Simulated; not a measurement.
## Dielectric function and optical constants of Ti

Aim: the dielectric function of Ti, and the optical constants that follow from it.

Program: an electronic-structure code. Level of theory: DFT, PBE, plane-wave PAW, default files, scalar-relativistic, independent-particle optical response without local fields. Results are calculated unless marked as measured.

**1. The starting structure**

Symmetry: P6_3/mmc, No. 194, hexagonal system. The conventional cell has a = 2.950 Å, b = 2.950 Å, c = 4.680 Å, α = 90.00°, β = 90.00°, γ = 120.00°. Nearest to Ti lie 12 Ti at 2.89 to 2.95 Å.

**2. Ground state and bands**

First the ground state: is it a metal or has it a gap?

This step: DFT, PBE, plane-wave PAW, default files, scalar-relativistic, ground state.

File input.yaml:

```yaml
crystal:
  lattice:
    - [2.95, 0.0, 0.0]
    - [-1.475, 2.5547749412, 0.0]
    - [0.0, 0.0, 4.68]
  atoms:
    - { symbol: Ti, position: [0.6666666667, 0.3333333333, 0.75] }
    - { symbol: Ti, position: [0.3333333333, 0.6666666667, 0.25] }
kpoints:
  mp_grid: { grid: [9, 9, 5] }
  band_path:
    path:
      - [[0.0, 0.0, 0.0], [0.5, 0.0, 0.0], [0.33333333, 0.33333333, 0.0], [0.0, 0.0, 0.0], [0.0, 0.0, 0.5], [0.5, 0.0, 0.5], [0.33333333, 0.33333333, 0.5], [0.0, 0.0, 0.5]]
      - [[0.5, 0.0, 0.5], [0.5, 0.0, 0.0]]
      - [[0.33333333, 0.33333333, 0.0], [0.33333333, 0.33333333, 0.5]]
    npoints: 6
scf:
  occupations: { method: fermi_dirac, width: 0.05 }
  n_extra_bands: 6
hamiltonian:
  xc: pbe
  pseudopotentials: { kind: paw }
output:
  forces: true
  stress: true
  populations: true
  write_bands: true
  write_density: true
  write_potential: true
  elf: true
  volumetric_format: npy
```

The run is started by

```console
$ dft run input.yaml --threads 4 --pin off --max-ram 8192MiB --backend cpu --events-out ev --progress --plain --runs-dir out
```

Numbers of over 12 decimals in the logs are rounded to 6 here.

Output:

```text
scf.n_extra_bands = 6 over 12 filled bands (N_el = 24.0): the run solves 18 bands
Engine: dft, x86_64-unknown-linux-gnu
Pseudopotentials: kind: paw
Pseudopotential: Ti, paw, valence charge 12, recommended cutoff 420 eV (normal), Ti.paw
Functional definition: PBE
  parameter kappa = 0.804
  parameter beta = 0.066725
  exchange = pbe_x(kappa = kappa, mu = beta*pi^2/3)
  correlation = pbe_c(beta = beta)
Crystal: 2 atoms, lattice volume = 35.271 Å³
Basis set: ecut = 420 eV, 687 PW (Γ), exchange–correlation on 40×40×64 points (8 copies of the dense FFT grid, shifted against one another)
Bands: 18, of which v1, the nominal top of the filled ones, is band 12 counted from 1 (11 counted from 0)
Symmetry: 24 space group operations
Space group: P63/mmc (ITA 194), of the structure as read, at distance tolerance 3.3e-5 Å
k-points: 36 of 405
Non-local potential: Ti, projectors of the file, l = 0: 3, l = 1: 2, l = 2: 3, l = 3: 1
PAW form: soft (Blöchl's): semilocal exchange-correlation on the pseudo side does not see the compensation charge
PAW one-centre angular grid: Ti, 590 points (default); XC on 64 Gauss nodes
Initial density: superposition of atomic densities (neutral atoms: chi_scale 0, normalization atom), corrected by the library's trained network
Initial wavefunctions: pseudopotential atomic-orbital guess
Functional: x = pbe(κ = 0.804, μ = 0.219515), c = pbe(β = 0.066725)
SCF iter   1: F=—  HF=-4999.342041 eV  |F-HF|=—  |Δ(HF+E_count)|=         —  Δρ=5.20e-3  dr2=4.47e-3  ethr=1.77e-3  ⟨swp⟩=4.4  Hψ=2719  notcnv=0
preconditioner: auto → none  [metal: Δε(μ)=0.076 eV  Ē_g=3.393 eV  σ=0.050 eV  W_gap=0.36  n_scr=8 (ndim 8)  ℏωp=17.7 eV  f_vac=0.000  D(μ)=1.65/eV (n_scr^D=22)  sad-step TF]
SCF iter   2: F=—  HF=-4999.340838 eV  |F-HF|=—  |Δ(HF+E_count)|=   1.20e-3  Δρ=2.54e-3  dr2=1.16e-3  ethr=1.86e-5  ⟨swp⟩=1.0  Hψ=936  notcnv=0
SCF iter   3: F=—  HF=-4999.340930 eV  |F-HF|=—  |Δ(HF+E_count)|=   9.17e-5  Δρ=3.41e-4  dr2=1.54e-5  ethr=4.84e-6  ⟨swp⟩=2.6  Hψ=974  notcnv=0
SCF iter   4: F=—  HF=-4999.340960 eV  |F-HF|=—  |Δ(HF+E_count)|=   3.00e-5  Δρ=1.05e-4  dr2=3.31e-6  ethr=6.40e-8  ⟨swp⟩=2.1  Hψ=1032  notcnv=0
iter 5 did not close the SCF: its close was put off for the readings that it lacked (scf_convergence_deferred on its scf_iter line)
SCF iter   5: F=-4999.340959 eV  HF=-4999.340959 eV  |F-HF|=8.27e-9  |Δ(HF+E_count)|=   9.82e-7  Δρ=1.12e-5  dr2=1.84e-8  ethr=1.38e-8  ⟨swp⟩=3.0  Hψ=1179  notcnv=0
SCF iter   6: F=-4999.340959 eV  HF=-4999.340959 eV  |F-HF|=2.14e-10  |Δ(HF+E_count)|=   1.04e-8  Δρ=1.36e-6  dr2=4.78e-10  ethr=7.68e-11  ⟨swp⟩=4.0  Hψ=2884  notcnv=0
SCF 1 converged in 6 iterations: F = -4999.340959 eV  dr2 = 4.78e-10
  greatest PAW one-centre occupation: 0.999 electrons in one spin orbital (limit 2), on the Ti atom at site 1 (counted from 0), in its partial waves of l = 0
NSCF: frozen V_eff on 57 k-points
SCF converged after 6 iterations
Free energy (F): -4999.340959 eV
Harris-Foulkes:  -4999.340959 eV  (|F-HF|=2.14e-10)
Internal energy: -4999.325334 eV  (E = F + TS)
E sigma→0 (E₀):  -4999.333146 eV
Entropy (-TS):   -0.015625 eV (-7.812 meV/atom)
Fermi energy:    13.152984 eV
--- Per-component energies (eV) ---
  E_band       = -320.905354
  E_kinetic    = 543.947551
  E_local      = -1642.441873  (includes V_loc(G=0)·N_el)
  E_nonlocal   = 16.046540
  E_hartree    = 673.294645
  E_xc         = -194.680214
  E_vxc        = -243.527353  (∫ρ·V_xc dr)
  E_paw        = -2095.013364  (= ΣΔE_a)
  E_vpaw       = -341.518837  (= ΣTr[D̂ρ^β])
  E_aug_tail   = 0.000247  (compensation charges beyond the density's cutoff)
  E_ewald      = -2300.478866
  E_smearing   = -0.015625  (= −TS)
  E_closure    = 0.000000  (closes the sum)
  Σ components = -4999.340959   (vs F -4999.340959, Δ=0.00e0)
--- Forces (eV/Å), atoms counted from 1 ---
  atom   1  Ti     0.00000000    -0.00000000     0.00000000
  atom   2  Ti     0.00000000     0.00000000    -0.00000000
  max |Σ_I F_I| component: 3.70e-17 eV/Å
--- Stress (GPa, compression-positive) ---
       -1.393997       0.000000       0.000000
       -0.000000      -1.393997      -0.000000
        0.000000      -0.000000      -2.046789
  P = ⅓ Tr σ = -1.6116 GPa (-16.116 kbar)
--- Band table (eV; the first three rows and the last of 36) ---
  k-point 0: bands = [... 8 lower, 6.9912, 10.4955, 13.8479, 13.9197, 13.9197, 14.0121, 14.4060, 14.4060, ... 2 higher]
  k-point 1: bands = [... 8 lower, 7.3197, 10.2858, 13.4020, 13.8036, 13.8036, 13.8351, 14.2420, 14.2420, ... 2 higher]
  k-point 2: bands = [... 8 lower, 8.2278, 9.4263, 13.1116, 13.4197, 13.7638, 13.7638, 13.9427, 13.9427, ... 2 higher]
  k-point 35: bands = [... 8 lower, 11.8440, 11.9508, 12.0478, 12.0478, 12.9705, 12.9705, 14.6404, 15.0784, ... 2 higher]
--- Löwdin populations: 2 sites ---
  site symbol       q [e]
     0     Ti     11.8645
     1     Ti     11.8645
  spilling = 0.011292 (of n_electrons = 24.000000)
```

The job ended after 0.79 s (4 threads of Intel Xeon Platinum 8488C (Sapphire Rapids), shared host; peak memory 0.38 GiB; 2.3 s of CPU time).

The column dr2 measures how far the density is from self-consistency, as an energy; F and HF (Harris–Foulkes) agree once it is small.

Numbers from this step:

```
free energy         : -4999.3410 eV
Fermi energy        : 13.15 eV
electrons           : 24
symmetry operations : 24
pressure            : -1.612 GPa
volume              : 35.27 Å³
gap on the path     : 0 eV
```

There are states at the Fermi level within the smearing, so the occupations stay smeared and the carriers get a Drude term. The cell is left with a pressure of -1.6 GPa, as it stands unrelaxed at this level.

Electronic bands along the path, in eV, zero at the Fermi level; # counts the bands kept:

```csv
point,#1,#2,#3,#4,#5,#6,#7,#8
Γ,-6.16,-2.66,0.69,0.77,0.77,0.86,1.25,1.25
halfway,-4.58,-1.73,-0.93,-0.42,0.70,0.96,1.03,1.88
M,-2.33,-2.12,-1.82,-0.65,0.48,0.60,1.14,3.29
halfway,-1.95,-1.75,-1.73,-0.93,0.29,0.48,1.25,3.07
K,-1.65,-1.38,-1.38,-1.29,0.22,0.22,1.47,3.00
halfway,-4.11,-1.44,-1.11,-0.76,0.53,0.70,1.16,1.83
Γ,-6.16,-2.66,0.69,0.77,0.77,0.86,1.25,1.25
halfway,-5.65,-3.01,0.11,0.59,0.62,0.62,1.01,1.01
A,-4.33,-4.33,0.07,0.07,0.68,0.68,0.68,0.68
halfway,-3.15,-3.15,-0.52,-0.52,0.40,0.40,1.40,1.40
L,-2.51,-2.51,-0.81,-0.81,1.27,1.27,1.70,1.70
halfway,-2.08,-2.08,-0.60,-0.60,0.14,0.14,1.82,1.82
H,-1.23,-1.23,-1.06,-1.06,-0.23,-0.23,1.65,1.65
halfway,-2.82,-2.82,-0.55,-0.55,0.17,0.17,1.47,1.47
A,-4.33,-4.33,0.07,0.07,0.68,0.68,0.68,0.68
jump to L,-2.51,-2.51,-0.81,-0.81,1.27,1.27,1.70,1.70
halfway,-2.63,-2.13,-1.07,-1.05,0.81,0.92,1.33,2.84
M,-2.33,-2.12,-1.82,-0.65,0.48,0.60,1.14,3.29
jump to K,-1.65,-1.38,-1.38,-1.29,0.22,0.22,1.47,3.00
halfway,-1.48,-1.25,-1.25,-1.23,0.01,0.01,1.43,2.51
H,-1.23,-1.23,-1.06,-1.06,-0.23,-0.23,1.65,1.65
```

The electronic bands as a text plot (rows in eV, shown from -6.2 to 1.5 only):

```
    1.3 |***      ******   *****      *   *       ***     *  ***
    1.0 | **** ***      ******  **   *   * *         *   ****
    0.7 |*  *******     ****  *******  **   *         *** ***
    0.4 | *    ****** ***** **   *   **              *      *
    0.1 |  *        ****        *****             *** ***    **
   -0.3 |  ***             *         *       *****   *         **
   -0.6 |     ****         *          ***   **  *****       *
   -0.9 |   **    **     **              ***  *          ***
   -1.2 |           *******                    *          *  ****
   -1.5 |     *     *******                   *            * ***
   -1.9 |   ********  **   *                 *  **          *
   -2.2 |  *    ***                         *     *      ****
   -2.5 | *                 **           ***              **
   -2.8 |*     *        *     **       **          **    *
   -3.1 |                       *     *
   -3.4 |                        *                   *
   -3.8 |     *                      *
   -4.1 |                **         *                 **
   -4.4 |                         **                    *
   -4.7 |   **
   -5.0 |                  *
   -5.4 |  *                     *
   -5.7 |                       *
   -6.0 |**                 ****
         Γ      M    K        Γ   A       L    H       A|L M|K  H
```

Electrostatic potential energy in the ac plane at fractional y = 0.333, with atoms of Ti within 0.2 Å of it. With pseudopotentials it is smooth inside the atoms' cores, unlike the true potential.

Ten even steps from '0' (-25 eV) to '9' (15 eV):
```
999999987767789
999999865333568
899998642111246
799997520000025
789987310000013
689986310000013
789987310000013
799997520000025
899998642111246
999999865333568
999999987767789
999999998888899
999999999999999
988889999999999
887788999999999
766667899999998
755557899999998
654456899999998
755557899999998
766667899999998
887788999999999
988889999999999
999999999999999
999999998888899
```
Atoms in or near the plane, at fractional coordinates: Ti at (0.67, 0.75).

Valence density in the ac plane at fractional y = 0.333, with atoms of Ti within 0.2 Å of it. It is the smooth field of the valence electrons, not physical close to the nuclei.

Ten even steps from '_' (0 e/Å³) to '@' (10 e/Å³):
```
______________________________
____________________..________
________________..------..____
______________..==**##**==..__
______________::**%%@@%%**::__
____________..--##@@@@@@##--__
______________::**%%@@%%**::__
______________..==**##**==..__
________________..------..____
____________________..________
______________________________
______________________________
______________________________
______________________________
______________________________
______________________________
______________________________
______________________________
______________________________
______________________________
______________________________
______________________________
______________________________
______________________________
```
Atoms in or near the plane, at fractional coordinates: Ti at (0.67, 0.75).

**3. Spectrum**

With the density converged, the vertical transitions are summed over the zone.

This step: DFT, PBE, plane-wave PAW, default files, scalar-relativistic, independent-particle optical response without local fields.

input.yaml, the sections that differ from step 2:

```yaml
kpoints:
  mp_grid: { grid: [11, 11, 6] }
scf:
  occupations: { method: fermi_dirac, width: 0.05 }
output:
  optics:
    e_range: [0, 20]
    de: 0.05
    sigma: 0.15
    drude_damping: 0.1
    nscf_kmesh: { grid: [15, 15, 7] }
    bands: { spectra_wanted_up_to: 20 }
# crystal, hamiltonian: as in step 2
```

Output:

```text
[...]
Crystal: 2 atoms, lattice volume = 35.271 Å³
Basis set: ecut = 420 eV, 687 PW (Γ)
Bands: 16, of which v1, the nominal top of the filled ones, is band 12 counted from 1 (11 counted from 0)
[... 1 set-up line as in the run before ...]
[...]
k-points: 64 of 726
[...]
SCF iter   1: F=—  HF=-4999.338776 eV  |F-HF|=—  |Δ(HF+E_count)|=         —  Δρ=4.72e-3  dr2=3.73e-3  ethr=1.77e-3  ⟨swp⟩=4.1  Hψ=4181  notcnv=0
[...]
SCF iter   7: F=-4999.338293 eV  HF=-4999.338293 eV  |F-HF|=9.09e-13  |Δ(HF+E_count)|=  2.73e-11  Δρ=7.11e-8  dr2=3.90e-13  ethr=1.00e-12  ⟨swp⟩=2.3  Hψ=2140  notcnv=0
SCF 1 converged in 7 iterations: F = -4999.338293 eV  dr2 = 3.90e-13
[...]
NSCF: frozen V_eff on 108 k-points
output.optics: what the bands over the 36 summed would add to eps1, eps2 and the energy-loss function is held between a lower and an upper bound (8 Lanczos steps). eps1, eps2 and their loss function (loss_summed_bands) are given on every row as the summed bands alone make them. Along an axis, on a row where the two bounds hold the loss function to about 1 % of the greater of itself and 0.5 % of |1/eps|, its cell (loss_completed) is given, with the completed eps1 and eps2 that it is formed of (a cell that is left empty reads nan in the table and null in the record). The two bounds hold it so along every axis on all 400 rows up to 20.000 eV. [rest of the remark cut]
SCF converged after 7 iterations
Free energy (F): -4999.338293 eV
[...]
Internal energy: -4999.318602 eV  (E = F + TS)
E sigma→0 (E₀):  -4999.328447 eV
Entropy (-TS):   -0.019691 eV (-9.845 meV/atom)
Fermi energy:    13.146338 eV
[...]
--- Band table (eV; the first three rows and the last of 64) ---
  k-point 0: bands = [... 8 lower, 6.9909, 10.4942, 13.8501, 13.9124, 13.9124, 14.0122, 14.3982, 14.3982]
  k-point 1: bands = [... 8 lower, 7.2203, 10.3566, 13.5085, 13.8211, 13.8211, 13.8873, 14.2800, 14.2800]
  k-point 2: bands = [... 8 lower, 7.8723, 9.7862, 13.1262, 13.5686, 13.7469, 13.7469, 14.0322, 14.0322]
  k-point 63: bands = [... 8 lower, 11.6412, 11.6412, 12.3697, 12.3697, 12.8988, 12.8988, 14.8085, 14.8085]
```

Elapsed: 21 s, on 4 threads; peak memory 1.1 GiB; 81 s of CPU time.

Read-outs, printed or worked out from the files:

| Property | Result |
| --- | --- |
| main peak of the optical conductivity above 1 eV, first axis | 1.825 eV |
| centre of weight of the strongest loss peak in the window | 16.84 eV |
| Drude plasma energy, first axis | 3.763 eV |
| bands summed | 36 |
| spectra valid up to | 25.28 eV |
| program's estimate of the k-sum error in Im epsilon | 0.48 % |
| electrons in the f-sum | 15.05 |

The Im ε has structure finer than the step of the table below, so its rows give means over 1 eV, whole bins alone (the curve runs from 0.3 to 20 eV). Peaks (eV: height): E ∥ x or y 0.8: 45.3, 6.5: 7.61; E ∥ z 0.6: 119, 1.4: 60.4.

The Im ε by photon energy; means over each step:

```csv
photon energy (eV),E ∥ x or y,E ∥ z
1,39.8,65.7
2,31.5,25.3
3,16.7,18.4
4,13.1,12.7
5,3.37,3.84
6,3.50,4.42
7,4.16,2.71
8,1.29,1.07
9,1.86,2.27
10,2.85,1.98
11,2.19,2.25
12,1.34,1.19
13,1.07,0.660
14,0.855,0.789
15,0.661,0.710
16,0.513,0.615
17,0.376,0.360
18,0.309,0.294
19,0.268,0.210
```

Re ε against photon energy:

```
photon energy (eV)  E ∥ x or y    E ∥ z
               0.5       0.852     24.7
               1.0        11.7    -3.79
               1.5        9.84    -13.8
               2.0       -4.23    -8.78
               2.5       -7.55    -3.63
               3.0       -3.20    -2.87
               3.5       -4.62    -7.29
               4.0       -9.29    -10.2
               4.5       -9.76    -9.87
               5.0       -5.73    -6.54
               5.5       -3.04    -3.53
               6.0     -0.0465   -0.168
               6.5      -0.645    -5.04
               7.0       -3.75    -4.01
               7.5       -2.72    -2.72
               8.0       -2.09    -1.22
               8.5      -0.446   -0.256
               9.0        1.33    0.283
               9.5    -0.00455   -0.909
              10.0      -0.357   -0.679
              10.5      -0.914   -0.159
              11.0       -1.12   -0.946
              11.5       -1.13    -1.32
              12.0      -0.938    -1.11
              12.5      -0.683   -0.852
              13.0      -0.464   -0.520
              13.5      -0.474  -0.0691
              14.0      -0.430   -0.161
              14.5      -0.286   -0.122
              15.0      -0.215  -0.0575
              15.5      -0.120   0.0494
              16.0     -0.0611   -0.176
              16.5      0.0218  -0.0219
              17.0       0.112    0.105
              17.5       0.202    0.201
              18.0       0.281    0.244
              18.5       0.346    0.321
              19.0       0.401    0.398
              19.5       0.444    0.496
              20.0       0.524    0.563
```

The loss function −Im 1/ε at q → 0 has structure finer than the step of the table below, so its rows give means over 1 eV, whole bins alone (the curve runs from 0.3 to 20 eV). Peaks (eV: height): E ∥ x or y 8.6: 1.21, 17.1: 2.45; E ∥ z 8.2: 0.707, 13.4: 1.55, 15.2: 1.52, 16.9: 2.63.

The loss function −Im 1/ε at q → 0 by energy loss; means over each step:

```csv
energy loss (eV),E ∥ x or y,E ∥ z
1,0.0234,0.0166
2,0.0311,0.0375
3,0.0563,0.0521
4,0.0499,0.0488
5,0.0810,0.0717
6,0.256,0.193
7,0.142,0.113
8,0.305,0.420
9,0.610,0.447
10,0.342,0.460
11,0.364,0.372
12,0.514,0.458
13,0.763,1.02
14,0.970,1.23
15,1.39,1.40
16,1.94,1.65
17,2.38,2.50
18,1.79,1.94
19,1.16,1.04
```

The refractive index n and extinction k by photon energy:

| photon energy (eV) | n, E ∥ x or y | k, E ∥ x or y | n, E ∥ z | k, E ∥ z |
| --- | --- | --- | --- | --- |
| 1 | 5.26 | 3.99 | 4.31 | 4.72 |
| 2 | 3.76 | 4.29 | 2.48 | 3.86 |
| 3 | 2.55 | 3.12 | 2.91 | 3.36 |
| 4 | 2.11 | 3.71 | 1.89 | 3.71 |
| 5 | 0.616 | 2.47 | 0.663 | 2.64 |
| 6 | 1.19 | 1.21 | 1.29 | 1.36 |
| 7 | 0.795 | 2.09 | 0.575 | 2.08 |
| 8 | 0.347 | 1.49 | 0.351 | 1.16 |
| 9 | 1.33 | 0.658 | 1.18 | 1.05 |
| 10 | 1.15 | 1.30 | 0.822 | 1.16 |
| 11 | 0.828 | 1.34 | 0.940 | 1.35 |
| 12 | 0.582 | 1.13 | 0.498 | 1.17 |
| 13 | 0.605 | 0.911 | 0.381 | 0.816 |
| 14 | 0.502 | 0.826 | 0.552 | 0.682 |
| 15 | 0.490 | 0.674 | 0.559 | 0.608 |
| 16 | 0.481 | 0.540 | 0.458 | 0.621 |
| 17 | 0.502 | 0.374 | 0.486 | 0.363 |
| 18 | 0.594 | 0.268 | 0.563 | 0.269 |
| 19 | 0.665 | 0.205 | 0.651 | 0.159 |
| 20 | 0.741 | 0.156 | 0.765 | 0.150 |

The reflectivity at normal incidence has structure finer than the step of the table below, so its rows give means over 1 eV, whole bins alone (the curve runs from 0.3 to 20 eV). Peaks (eV: height): E ∥ x or y 4.5: 74.6, 8.0: 65.6, 11.7: 38.9; E ∥ z 1.6: 75.7, 4.7: 74.1, 7.5: 68.3, 9.4: 33.3, 12.3: 45.3, 16.0: 27.1.

Table of reflectivity at normal incidence by photon energy; means over each step:

| photon energy (eV) | E ∥ x or y (%) | E ∥ z (%) |
| --- | --- | --- |
| 1 | 61.0 | 70.3 |
| 2 | 62.5 | 65.4 |
| 3 | 56.4 | 56.5 |
| 4 | 64.4 | 65.8 |
| 5 | 70.3 | 71.2 |
| 6 | 35.5 | 43.6 |
| 7 | 54.2 | 65.5 |
| 8 | 58.2 | 49.6 |
| 9 | 16.9 | 24.2 |
| 10 | 26.6 | 28.8 |
| 11 | 35.7 | 32.9 |
| 12 | 37.9 | 44.4 |
| 13 | 30.6 | 38.0 |
| 14 | 30.3 | 22.0 |
| 15 | 26.4 | 19.1 |
| 16 | 22.4 | 24.2 |
| 17 | 16.1 | 17.2 |
| 18 | 9.24 | 10.2 |
| 19 | 5.48 | 5.34 |

Optical constants at common wavelengths, from n + ik = √ε:

```
wavelength (nm)  n xy   k xy  R (%) xy  1/α xy   n z    k z  R (%) z   1/α z
           1550  5.57  4.029      62.5   31 nm  4.94  6.892     76.1   18 nm
           1064  4.91  3.903      60.8   22 nm  5.25  4.171     62.8   20 nm
            633  3.87  4.338      63.6   12 nm  2.42  4.010     65.1   13 nm
            405  2.58  3.114      54.1   10 nm  2.84  3.415     57.0  9.4 nm
            308  2.03  3.732      64.9  6.6 nm  1.82  3.708     66.4  6.6 nm
            248  0.62  2.473      71.8  8.0 nm  0.66  2.643     72.8  7.5 nm
            193  1.81  1.754      34.0  8.8 nm  1.38  2.507     53.9  6.1 nm
```

In reflection the computed colour is light grey: x = 0.321, y = 0.339, luminous reflectivity 62 %.

**4. Outcome**

```json
{
  "gap on the path": "0 eV",
  "main peak of the optical conductivity above 1 eV, first axis": "1.83 eV",
  "Drude plasma energy, first axis": "3.76 eV",
  "centre of weight of the strongest loss peak in the window, first axis": "16.8 eV"
}
```

**Reading.** At this level (PBE, independent particles) Ti is a metal with a Drude plasma energy of 3.8 eV; it reflects 64 % at 550 nm for E ∥ x. Along x the bare Drude plasma energy is 3.8 eV; Re ε first rises through zero at 0.50 eV, far lower, because interband transitions screen the carriers. Im ε is 36 there, so the loss peak at that energy is weak. The strongest loss structure up to 20 eV has its centre of weight at 16.8 eV; a free-electron gas of the 15.0 electrons in the f-sum would put its plasmon at 24.3 eV. In reflection the computed colour is light grey: x = 0.321, y = 0.339, luminous reflectivity 62 %. In the base run ε includes the program's bounded estimate of what the bands above those summed add. The carriers' damping of 0.1 eV is typed, not computed; at 0.8 eV the carriers give 6 % of Im ε along the first axis; the rest comes from the sum over bands, which at low energy also holds close bands and the noise of the mesh. The Fermi-Dirac width of 0.05 eV acts as an electron temperature of 580 K in the carriers' term.

[Logs are printed without paths, hosts, clocks, repeated set-up lines and the standing remarks that a program may print on its own settings, such as how far it seeks lower states.]

[Hosts, paths, dates, database ids (printed as entryN), source tags and the programs' standing remarks are cut or masked in the printed files.]
